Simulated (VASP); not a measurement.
# Silicon at Γ: s- and p-like level separations and valence width from an sp³ tight-binding model

Tight-binding models of silicon are used for structures too large for a plane-wave calculation, and their parameters are often fixed at the zone centre, where the Hamiltonian falls into 2 × 2 blocks. The question here is where the levels at Γ lie if nothing is fitted to silicon itself. The term values come from the free atom, the s-s hopping from free electrons, and the p-p coupling from diamond. The target is the set of Kohn-Sham levels in the local density approximation (LDA), since the atomic and diamond inputs are of that kind.

## The sums over four neighbours

The starting point is the one-electron equation Hψ = Eψ. Three approximations enter at once: the basis is one s and three p orbitals per atom, the orbitals are taken as orthogonal, and H couples nearest neighbours only. Between Bloch sums on the two sublattices a and c, the matrix element is

H_αβ(k) = Σᵢ exp(ik·dᵢ) ⟨α, a|H|β, c at dᵢ⟩

with the four bond vectors

dᵢ = (d/√3) × (1,1,1), (1,−1,−1), (−1,1,−1), (−1,−1,1).

At Γ every phase factor is 1. For a bond with direction cosines l, m, n, the two-centre elements are

s-s: V_ss
s-pₓ: l V_spσ
pₓ-pₓ: l² V_ppσ + (1 − l²) V_ppπ
pₓ-p_y: lm (V_ppσ − V_ppπ)

Over the four bonds, Σl = 0, Σlm = 0 and Σl² = 4/3. The s and p sums therefore decouple, as do the three p directions, leaving the couplings 4V_ss and

E_xx = (4/3)V_ppσ + (8/3)V_ppπ.

Each block has diagonal elements εᵃ, εᶜ and a coupling C. Its secular equation, (εᵃ − E)(εᶜ − E) = C², gives

E = (εᵃ + εᶜ)/2 ± √(δ² + C²), δ = (εᶜ − εᵃ)/2.

The two atoms of silicon are alike, so δ = 0 for both s and p, and the polarity vanishes. The separations are 8|V_ss| and 2E_xx.

## What free electrons fix

In the empty lattice the bonding s level is the constant wave at zero energy. The next states at Γ are the eight waves with G = (2π/a)(±1,±1,±1).

With the origin on atom a, exp(iG·d₁) is −i for the four waves whose product of signs is +1, and +i for the other four. Give the first four the amplitude A and the others B. The s-like amplitudes on the two atoms are then proportional to

atom a: A + B
atom c: i(B − A)

They are opposite when B = iA, which is the antibonding s state. Its energy must equal the model's separation:

8|V_ss| = (ħ²/2m₀) · 3(2π/a)², a = 4d/√3

|V_ss| = (9π²/64) ħ²/(m₀d²)

The same eight waves also contain both p-like triplets, bonding and antibonding, at the same energy. Free electrons therefore give no p-p separation at all: it comes from the crystal potential. Scaling it as d⁻² from diamond is an assumption that the matching does not support:

E_xx = E_xx⁰ (d₀/d)²

| quantity | symbol | value | unit | origin |
| --- | --- | --- | --- | --- |
| bond length | d | 2.352 | Å | from the cell |
| s level of Si | ε_s^a | −0.3981 | Ha | tabulated LDA level of the free atom (pymatgen's element data) |
| p level of Si | ε_p^a | −0.1533 | Ha | tabulated LDA level of the free atom (pymatgen's element data) |
| s level of Si | ε_s^c | −0.3981 | Ha | tabulated LDA level of the free atom (pymatgen's element data) |
| p level of Si | ε_p^c | −0.1533 | Ha | tabulated LDA level of the free atom (pymatgen's element data) |
| bond length of C | d_0 | 1.531 | Å | from the cell |
| separation of the threefold conduction and valence levels at Γ in C | 2E_xx^0 | 5.620 | eV | computed [1] |

[1] Computed: VASP 6.6.1, plane waves and PAW, Kohn-Sham DFT, LDA.

Constants: ħ^2/2m_0 = 3.81 eV Å²; E_h = 27.211 eV.

## The s-like and p-like pairs

The s-s coupling is

4|V_ss| = (9π²/16) × 2 × 3.81 eV Å² / (2.352 Å)² = 7.647 eV

and the s-like levels are separated by

Γ₁c − Γ₁v = 2 × 7.647 eV = 15.29 eV.

For the p-like levels,

E_xx = (5.620 eV / 2) × (1.531/2.352)² = 1.191 eV

Γ₁₅c − Γ₁₅v = 2 × 1.191 eV = 2.382 eV.

## Valence width and s-like conduction level

The valence width runs from the bonding s level, ε_s − 4|V_ss|, to the bonding p level, ε_p − E_xx:

W = (ε_p − ε_s) − E_xx + 4|V_ss|

The atomic term difference is

ε_p − ε_s = (0.3981 − 0.1533) × 27.211 eV = 6.661 eV

so that

W = 6.661 − 1.191 + 7.647 = 13.12 eV.

The antibonding s level lies above the valence top by

E₀ = 15.29 − 13.12 = 2.17 eV.

## The width from a Fermi sphere

A second estimate of the width ignores the lattice. Filling a sphere in k-space with two electrons per state gives a density n = k_F³/(3π²). The primitive cell holds eight valence electrons in a volume a³/4, with

a = 4 × 2.352 Å / √3 = 5.432 Å, a³/4 = 40.06 ų

E_F = (ħ²/2m₀)(3π²n)^(2/3) = 3.81 × (3π² × 8/40.06)^(2/3) = 12.46 eV.

This is the energy of a sphere's surface, not of a level at Γ. In the empty lattice the states that become the valence top lie at 15.29 eV, so the estimate relies on the potential pulling them down to about E_F.

## How far each number can be trusted

**The s-like separation** neglects the effect of the potential on the ⟨111⟩ waves. The p-like separation of about 2.4 eV shows how far the potential parts the two triplets in that group, and the antibonding s level may move by a similar amount. This suggests an error of 2 eV.

**The p-like separation** depends on the assumed exponent. Since d₀/d is about 0.65, changing the power of d by one changes the result by a factor of about 1.5 either way. Silicon also has p states in its core and carbon has none, so a common scaling law is doubtful. An error of 1 eV is taken, roughly the size of such a change.

**The tight-binding width and E₀** each take half the error of the two separations, about 1 eV and 0.5 eV. The s-p term difference may shift by roughly another 1 eV when the atom is placed in the solid. Combined as independent errors, these give 1.5 eV. That is modest for W but most of E₀, which is a small difference of large terms.

**The free-electron width** relies on the potential to bring the valence top down to E_F. It is given an error of 2 eV, about as much as the potential parts the two p-like triplets.

## Committed values

The worked values stand without correction:

- Separation of the s-like levels: 15.3 ± 2 eV
- Separation of the p-like levels: 2.4 ± 1 eV
- Valence width, tight binding: 13.1 ± 1.5 eV
- Valence width, free electrons: 12.5 ± 2 eV
- s-like conduction level above the valence top: 2.2 ± 1.5 eV

The two widths estimate the same quantity and agree within their errors. The s-like and p-like conduction levels come out too close together for the model to say which is lower. Neither is the band gap of silicon, which is indirect, with its conduction minimum near X.

## One error behind two misses

| quantity | estimate | reference | unit | estimate less reference |
| --- | --- | --- | --- | --- |
| separation of the s-like levels, against the Kohn-Sham bands | 15.29 | 15.16 (a) | eV | +0.13 (+0.9 %) |
| separation of the p-like levels | 2.382 | 2.523 (a) | eV | −0.14 (−5.6 %) |
| valence width, tight binding | 13.12 | 11.96 (a) | eV | +1.2 (+9.7 %) |
| valence width, free electrons | 12.46 | 11.96 (a) | eV | +0.50 (+4.2 %) |
| s-like conduction level | 2.170 | 3.206 (a) | eV | −1.04 |

(a) Full calculation, as in [1].

All five bars held, but not all to the model's credit. The s-like conduction level is too low by a third, and its bar held only because it was so wide. The bar on the s-like separation was far too cautious.

The misses in the tight-binding width and in E₀ are one error seen twice. The width contains half of each separation, and their misses add only about 0.14 eV to it. The remaining 1.0 eV must lie in ε_p − ε_s. In E₀ the errors of the separations cancel, and the same 1.0 eV appears with the opposite sign.

In the full calculation, then, the midpoints of the s and p pairs are closer together than the free-atom levels. Orbital overlap, left out of the model, acts in this direction. It raises an antibonding level more than it lowers the bonding one, so the midpoint of a pair moves up, and the s pair has by far the stronger coupling. The narrowing itself follows from the levels; that overlap causes it is argued from the model. The earlier text allowed for a shift of this size but gave it no sign, although the neglect of overlap points to one.

The d⁻² scaling from diamond did better than an unsupported assumption had any right to. Setting 5.620 eV × (1.531/2.352)ⁿ equal to the reference of 2.523 eV gives n of roughly 1.9, close to the assumed 2.

The worked values also put the s-like conduction level just below the p-like one. The earlier text rightly declined to trust that order, and the full calculation reverses it. The labels used there were those of zinc blende. In silicon the s-like pair is Γ₁ and Γ₂′, and the p-like pair Γ₂₅′ and Γ₁₅.

## The input that limits the model

The limiting input is the term difference ε_p − ε_s. The two separations do not depend on it, while the width rises and E₀ falls by the full amount of any change. An error of 1 eV is therefore under a tenth of the reference width but about a third of the reference E₀. The model with free-atom terms is usable for the separations and, roughly, for the valence width, but not for the s-like conduction level. Against experiment that level would fare worse still, since LDA conduction levels themselves lie too low.

Measured cost of this study's runs, whether or not they are used above (VASP, LDA, 2 atoms), on shared hosts:

| run | formula | k-mesh | cutoff | hardware | runs | wall time |
| --- | --- | --- | --- | --- | --- | --- |
| cell relaxation | C | 10×10×10 | 520 eV | 4 MPI ranks of Intel Xeon 6975P-C (Granite Rapids) | 2 | 1.8 to 2.8 s each |
| SCF and bands | C | 10×10×10 | 460 eV | 4 MPI ranks of Intel Xeon 6975P-C (Granite Rapids) | 1 | 2.8 s |
| relaxation of atoms | Si | 8×8×8 | 350 eV | 8 MPI ranks of AMD EPYC 7R43 (Zen 3) | 1 | 2 s |
| SCF and bands | Si | 8×8×8 | 350 eV | 8 MPI ranks of AMD EPYC 7R43 (Zen 3) | 1 | 5.2 s |

[Starting structures of one or more of these runs were taken from the Crystallography Open Database.]
